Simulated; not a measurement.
# Cs2O: doping and the phonons, part 2 of 3

Aim: how do added electrons or holes change the phonons of Cs2O? The cell was relaxed beforehand at this level; its volume lies 9.5 % under that of the starting entry.

DFT LDA, scalar-relativistic, plane waves, PAW.

So far. Step 2 (Tighter thresholds): Little changed from the start: no atom moved by 0.005 Å and no cell edge by 0.1 %. The relaxed cell has a = 4.004, c = 19.421 Å (conventional setting).

## 5. Self-consistent run, charge -0.18 e/cell

Contents of input.yaml:

```yaml
crystal:
  lattice:
    - [2.0021225786, 1.1559258392, 6.4737182453]
    - [-2.0021225786, 1.1559258392, 6.4737182453]
    - [0.0, -2.3118521898, 6.473718154]
  atoms:
    - { symbol: Cs, position: [0.2555434073, 0.2555434073, 0.2555434073] }
    - { symbol: Cs, position: [0.7444565927, 0.7444565927, 0.7444565927] }
    - { symbol: O, position: [1.0, 0.0, 0.0] }
total_charge: -0.18
kpoints:
  mp_grid: { grid: [12, 12, 12] }
hamiltonian:
  xc: lda
scf:
  occupations: { method: fermi_dirac, width: 0.1 }
  n_extra_bands: 9
output:
  forces: true
  stress: true
  eigenvalues: true
  populations: true
```

Started as:

```
$ dft run input.yaml --threads 4 --pin off --max-ram 8192MiB --backend cpu --events-out ev --progress --plain --runs-dir out
```

Numbers of over 12 decimals in the logs are rounded to 6 here.

Output:

```text
[...]
Crystal: 3 atoms, lattice volume = 89.893 Å³
Basis set: ecut = 420 eV, 1761 PW (Γ), FFT grids on a1−a3, a2−a3, a3
Bands: 22, of which v1, the nominal top of the filled ones, is band 12 counted from 1 (11 counted from 0)
Symmetry: 12 space group operations
[...]
k-points: 189 of 1728
[...]
k-point 2: bands = [... 8 lower, -0.5640, 5.7720, 5.9928, 6.0456, 8.6879, 10.4844, 11.1309, 11.7745, ... 6 higher]
  k-point 188: bands = [... 8 lower, -0.6313, 5.5121, 5.9363, 5.9363, 9.2887, 9.7013, 11.2145, 12.2095, ... 6 higher]
--- Löwdin populations: 3 sites ---
  site symbol       q [e]
     0     Cs      8.1923
     1     Cs      8.1923
     2      O      7.3002
  spilling = 0.020478 (of n_electrons = 24.180000)
[key lines of the parts left out:]
SCF converged after 10 iterations
Free energy (F): -11564.377574 eV
Fermi energy:    8.835602 eV
P = ⅓ Tr σ = -0.4129 GPa (-4.129 kbar)
```

The job ended after 7.8 s (4 threads of Arm Neoverse V1, shared host; peak memory 0.58 GiB; 30 s of CPU time).

## 6. Phonons, charge -0.18 e/cell

input.yaml: that of step 5 with these lines changed.

```diff
@@ -18,5 +18,4 @@
 output:
-  forces: true
-  stress: true
   eigenvalues: true
-  populations: true
+phonons:
+  method: dfpt
```

Output:

```text
[...]
Crystal: 3 atoms, lattice volume = 89.893 Å³
Basis set: ecut = 420 eV, 1761 PW (Γ), exchange–correlation on 96×96×96 points (8 copies of the dense FFT grid, shifted against one another)
Bands: 22, of which v1, the nominal top of the filled ones, is band 12 counted from 1 (11 counted from 0)
Symmetry: 12 space group operations
k-points: 476 of 1728 (irreducible under 2 space group operations, time reversal used)
[...]
k-point 2: bands = [... 8 lower, -0.5640, 5.7720, 5.9928, 6.0456, 8.6879, 10.4844, 11.1309, 11.7745, ... 6 higher]
  k-point 475: bands = [... 8 lower, -0.6313, 5.5121, 5.9363, 5.9363, 9.2887, 9.7013, 11.2145, 12.2095, ... 6 higher]
[...]
ASR residual: 3.880e-5 → 0.000e0 eV/Å²; symmetrization residual: 8.150e-6 eV/Å²
  ASR residual per site (eV/Å²): 3.88e-5 3.88e-5 2.87e-5
  Γ frequencies (cm⁻¹): 0.00 0.00 0.00 52.77 52.77 108.94 177.99 177.99 284.60
[...]
[key lines of the parts left out:]
SCF converged after 12 iterations
Free energy (F): -11564.377574 eV
Fermi energy:    8.835603 eV
```

The job ended after 2.4 min (4 threads; peak memory 3.2 GiB).

## 7. Ground state, charge -0.06 e/cell

input.yaml: that of step 6 with these lines changed.

```diff
@@ -9,3 +9,3 @@
     - { symbol: O, position: [1.0, 0.0, 0.0] }
-total_charge: -0.18
+total_charge: -0.06
 kpoints:
@@ -18,4 +18,5 @@
 output:
+  forces: true
+  stress: true
   eigenvalues: true
-phonons:
-  method: dfpt
+  populations: true
```

Output:

```text
[...]
Crystal: 3 atoms, lattice volume = 89.893 Å³
Basis set: ecut = 420 eV, 1761 PW (Γ), FFT grids on a1−a3, a2−a3, a3
Bands: 22, of which v1, the nominal top of the filled ones, is band 12 counted from 1 (11 counted from 0)
Symmetry: 12 space group operations
[...]
k-points: 189 of 1728
[...]
k-point 2: bands = [... 8 lower, -0.5408, 5.8323, 6.0509, 6.1045, 8.7377, 10.5347, 11.1743, 11.8119, ... 6 higher]
  k-point 188: bands = [... 8 lower, -0.6004, 5.5725, 5.9963, 5.9963, 9.3358, 9.7475, 11.2672, 12.2527, ... 6 higher]
--- Löwdin populations: 3 sites ---
  site symbol       q [e]
     0     Cs      8.1488
     1     Cs      8.1488
     2      O      7.2873
  spilling = 0.019749 (of n_electrons = 24.060000)
[key lines of the parts left out:]
SCF converged after 8 iterations
Free energy (F): -11565.424905 eV
Fermi energy:    8.564371 eV
P = ⅓ Tr σ = -0.1193 GPa (-1.193 kbar)
```

The job ended after 7.2 s (4 threads; peak memory 0.58 GiB).

## 8. Phonons, charge -0.06 e/cell

input.yaml: that of step 7 with these lines changed.

```diff
@@ -18,5 +18,4 @@
 output:
-  forces: true
-  stress: true
   eigenvalues: true
-  populations: true
+phonons:
+  method: dfpt
```

Output:

```text
[...]
Crystal: 3 atoms, lattice volume = 89.893 Å³
Basis set: ecut = 420 eV, 1761 PW (Γ), exchange–correlation on 96×96×96 points (8 copies of the dense FFT grid, shifted against one another)
Bands: 22, of which v1, the nominal top of the filled ones, is band 12 counted from 1 (11 counted from 0)
Symmetry: 12 space group operations
k-points: 476 of 1728 (irreducible under 2 space group operations, time reversal used)
[...]
k-point 2: bands = [... 8 lower, -0.5407, 5.8323, 6.0509, 6.1045, 8.7377, 10.5347, 11.1743, 11.8119, ... 6 higher]
  k-point 475: bands = [... 8 lower, -0.6004, 5.5725, 5.9962, 5.9962, 9.3358, 9.7475, 11.2672, 12.2527, ... 6 higher]
[...]
ASR residual: 1.406e-4 → 0.000e0 eV/Å²; symmetrization residual: 1.050e-5 eV/Å²
  ASR residual per site (eV/Å²): 2.94e-5 2.94e-5 1.41e-4
  Γ frequencies (cm⁻¹): 0.00 0.00 0.00 53.92 53.92 110.56 176.69 176.69 295.12
[...]
[key lines of the parts left out:]
SCF converged after 12 iterations
Free energy (F): -11565.424905 eV
Fermi energy:    8.564387 eV
```

Elapsed: 2.3 min, on 4 threads; peak memory 3.1 GiB.

## 9. Self-consistent run, charge 0 e/cell

input.yaml: that of step 8 with these lines changed.

```diff
@@ -9,3 +9,2 @@
     - { symbol: O, position: [1.0, 0.0, 0.0] }
-total_charge: -0.06
 kpoints:
@@ -18,4 +17,5 @@
 output:
+  forces: true
+  stress: true
   eigenvalues: true
-phonons:
-  method: dfpt
+  populations: true
```

Output:

```text
[...]
Crystal: 3 atoms, lattice volume = 89.893 Å³
Basis set: ecut = 420 eV, 1761 PW (Γ), FFT grids on a1−a3, a2−a3, a3
Bands: 21, of which v1, the nominal top of the filled ones, is band 12 counted from 1 (11 counted from 0)
Symmetry: 12 space group operations
[...]
k-points: 189 of 1728
[...]
k-point 2: bands = [... 8 lower, -0.5275, 5.8644, 6.0818, 6.1357, 8.7668, 10.5618, 11.1978, 11.8329, ... 5 higher]
  k-point 188: bands = [... 8 lower, -0.5842, 5.6044, 6.0281, 6.0281, 9.3641, 9.7726, 11.2954, 12.2754, ... 5 higher]
--- Löwdin populations: 3 sites ---
  site symbol       q [e]
     0     Cs      8.1248
     1     Cs      8.1248
     2      O      7.2802
  spilling = 0.019593 (of n_electrons = 24.000000)
[key lines of the parts left out:]
SCF converged after 7 iterations
Free energy (F): -11565.925339 eV
Fermi energy:    7.571286 eV
P = ⅓ Tr σ = 0.0004 GPa (0.004 kbar)
```

It took 6.5 s on 4 threads; peak memory 0.57 GiB.

At this level the gap is 1.30 eV on the k-mesh of the self-consistent run, which can miss the band edges.

## 10. Phonons, charge 0 e/cell

input.yaml: that of step 9 with these lines changed.

```diff
@@ -17,5 +17,4 @@
 output:
-  forces: true
-  stress: true
   eigenvalues: true
-  populations: true
+phonons:
+  method: dfpt
```

Output:

```text
[...]
Crystal: 3 atoms, lattice volume = 89.893 Å³
Basis set: ecut = 420 eV, 1761 PW (Γ), exchange–correlation on 96×96×96 points (8 copies of the dense FFT grid, shifted against one another)
Bands: 21, of which v1, the nominal top of the filled ones, is band 12 counted from 1 (11 counted from 0)
Symmetry: 12 space group operations
k-points: 476 of 1728 (irreducible under 2 space group operations, time reversal used)
[...]
k-point 2: bands = [... 8 lower, -0.5275, 5.8644, 6.0818, 6.1357, 8.7667, 10.5618, 11.1977, 11.8328, ... 5 higher]
  k-point 475: bands = [... 8 lower, -0.5842, 5.6044, 6.0280, 6.0280, 9.3640, 9.7726, 11.2954, 12.2754, ... 5 higher]
[...]
ASR residual: 6.400e-5 → 0.000e0 eV/Å²; symmetrization residual: 7.252e-6 eV/Å²
  ASR residual per site (eV/Å²): 1.49e-5 1.49e-5 6.40e-5
  Γ frequencies (cm⁻¹): 0.00 0.00 0.00 54.22 54.22 110.94 176.74 176.74 298.77
[...]
[key lines of the parts left out:]
SCF converged after 10 iterations
Free energy (F): -11565.925339 eV
Fermi energy:    7.571254 eV
```

Run time: 2.3 min. Hardware: 4 threads; peak memory 3.1 GiB; 9 min of CPU time.

## 11. Self-consistent run, charge 0.06 e/cell

input.yaml: that of step 10 with these lines changed.

```diff
@@ -9,2 +9,3 @@
     - { symbol: O, position: [1.0, 0.0, 0.0] }
+total_charge: 0.06
 kpoints:
@@ -17,4 +18,5 @@
 output:
+  forces: true
+  stress: true
   eigenvalues: true
-phonons:
-  method: dfpt
+  populations: true
```

Output:

```text
[...]
Crystal: 3 atoms, lattice volume = 89.893 Å³
Basis set: ecut = 420 eV, 1761 PW (Γ), FFT grids on a1−a3, a2−a3, a3
Bands: 21, of which v1, the nominal top of the filled ones, is band 12 counted from 1 (11 counted from 0)
Symmetry: 12 space group operations
[...]
k-points: 189 of 1728
[...]
k-point 2: bands = [... 8 lower, -0.5169, 5.8059, 6.0207, 6.0661, 8.7937, 10.5719, 11.2196, 11.8590, ... 5 higher]
  k-point 188: bands = [... 8 lower, -0.5741, 5.5523, 5.9581, 5.9581, 9.3908, 9.7986, 11.3057, 12.2955, ... 5 higher]
--- Löwdin populations: 3 sites ---
  site symbol       q [e]
     0     Cs      8.1180
     1     Cs      8.1180
     2      O      7.2540
  spilling = 0.018793 (of n_electrons = 23.940000)
[key lines of the parts left out:]
SCF converged after 7 iterations
Free energy (F): -11566.341683 eV
Fermi energy:    6.803928 eV
P = ⅓ Tr σ = 0.6215 GPa (6.215 kbar)
```

The job ended after 6.1 s (4 threads; peak memory 0.57 GiB).

## 12. Phonons, charge 0.06 e/cell

input.yaml: that of step 11 with these lines changed.

```diff
@@ -18,5 +18,4 @@
 output:
-  forces: true
-  stress: true
   eigenvalues: true
-  populations: true
+phonons:
+  method: dfpt
```

Output:

```text
[...]
Crystal: 3 atoms, lattice volume = 89.893 Å³
Basis set: ecut = 420 eV, 1761 PW (Γ), exchange–correlation on 96×96×96 points (8 copies of the dense FFT grid, shifted against one another)
Bands: 21, of which v1, the nominal top of the filled ones, is band 12 counted from 1 (11 counted from 0)
Symmetry: 12 space group operations
k-points: 476 of 1728 (irreducible under 2 space group operations, time reversal used)
[...]
k-point 2: bands = [... 8 lower, -0.5169, 5.8060, 6.0208, 6.0662, 8.7938, 10.5719, 11.2196, 11.8591, ... 5 higher]
  k-point 475: bands = [... 8 lower, -0.5741, 5.5524, 5.9582, 5.9582, 9.3908, 9.7987, 11.3057, 12.2955, ... 5 higher]
[...]
ASR residual: 3.710e-5 → 0.000e0 eV/Å²; symmetrization residual: 9.506e-6 eV/Å²
  ASR residual per site (eV/Å²): 3.19e-6 3.19e-6 3.71e-5
  Γ frequencies (cm⁻¹): 0.00 0.00 0.00 52.57 52.57 109.61 180.19 180.19 294.50
[...]
[key lines of the parts left out:]
SCF converged after 9 iterations
Free energy (F): -11566.341683 eV
Fermi energy:    6.803986 eV
```

It took 2.2 min on 4 threads; peak memory 3.1 GiB.

## 13. Ground state, charge 0.18 e/cell

input.yaml: that of step 12 with these lines changed.

```diff
@@ -9,3 +9,3 @@
     - { symbol: O, position: [1.0, 0.0, 0.0] }
-total_charge: 0.06
+total_charge: 0.18
 kpoints:
@@ -18,4 +18,5 @@
 output:
+  forces: true
+  stress: true
   eigenvalues: true
-phonons:
-  method: dfpt
+  populations: true
```

Output:

```text
[...]
Crystal: 3 atoms, lattice volume = 89.893 Å³
Basis set: ecut = 420 eV, 1761 PW (Γ), FFT grids on a1−a3, a2−a3, a3
Bands: 21, of which v1, the nominal top of the filled ones, is band 12 counted from 1 (11 counted from 0)
Symmetry: 12 space group operations
[...]
k-points: 189 of 1728
[...]
k-point 2: bands = [... 8 lower, -0.4956, 5.6783, 5.8879, 5.9172, 8.8502, 10.5919, 11.2635, 11.9124, ... 5 higher]
  k-point 188: bands = [... 8 lower, -0.5543, 5.4371, 5.8085, 5.8085, 9.4463, 9.8512, 11.3263, 12.3354, ... 5 higher]
--- Löwdin populations: 3 sites ---
  site symbol       q [e]
     0     Cs      8.1048
     1     Cs      8.1048
     2      O      7.2000
  spilling = 0.017226 (of n_electrons = 23.820000)
[key lines of the parts left out:]
SCF converged after 7 iterations
Free energy (F): -11567.141538 eV
Fermi energy:    6.544472 eV
P = ⅓ Tr σ = 1.8710 GPa (18.710 kbar)
```

It took 6.2 s on 4 threads; peak memory 0.58 GiB.

## 14. Phonons, charge 0.18 e/cell

input.yaml: that of step 13 with these lines changed.

```diff
@@ -18,5 +18,4 @@
 output:
-  forces: true
-  stress: true
   eigenvalues: true
-  populations: true
+phonons:
+  method: dfpt
```

Output:

```text
[...]
Crystal: 3 atoms, lattice volume = 89.893 Å³
Basis set: ecut = 420 eV, 1761 PW (Γ), exchange–correlation on 96×96×96 points (8 copies of the dense FFT grid, shifted against one another)
Bands: 21, of which v1, the nominal top of the filled ones, is band 12 counted from 1 (11 counted from 0)
Symmetry: 12 space group operations
k-points: 476 of 1728 (irreducible under 2 space group operations, time reversal used)
[...]
k-point 2: bands = [... 8 lower, -0.4956, 5.6783, 5.8879, 5.9172, 8.8501, 10.5919, 11.2635, 11.9124, ... 5 higher]
  k-point 475: bands = [... 8 lower, -0.5543, 5.4371, 5.8085, 5.8085, 9.4463, 9.8512, 11.3263, 12.3354, ... 5 higher]
[...]
ASR residual: 4.682e-5 → 0.000e0 eV/Å²; symmetrization residual: 6.722e-6 eV/Å²
  ASR residual per site (eV/Å²): 9.05e-6 9.05e-6 4.68e-5
  Γ frequencies (cm⁻¹): 0.00 0.00 0.00 50.60 50.60 107.07 186.78 186.78 285.49
[...]
[key lines of the parts left out:]
SCF converged after 9 iterations
Free energy (F): -11567.141538 eV
Fermi energy:    6.544465 eV
```

It took 2.3 min on 4 threads; peak memory 3 GiB; 8.8 min of CPU time.

[end of part 2 of 3]

[Launcher and loader lines and one remark on files are left out of these logs.]

[Logs are printed without paths, hosts, clocks, repeated set-up lines and the standing remarks that a program may print on its own settings, such as how far it seeks lower states.]

[Hosts, paths, dates, database ids (printed as entryN), source tags and the programs' standing remarks are cut or masked in the printed files.]
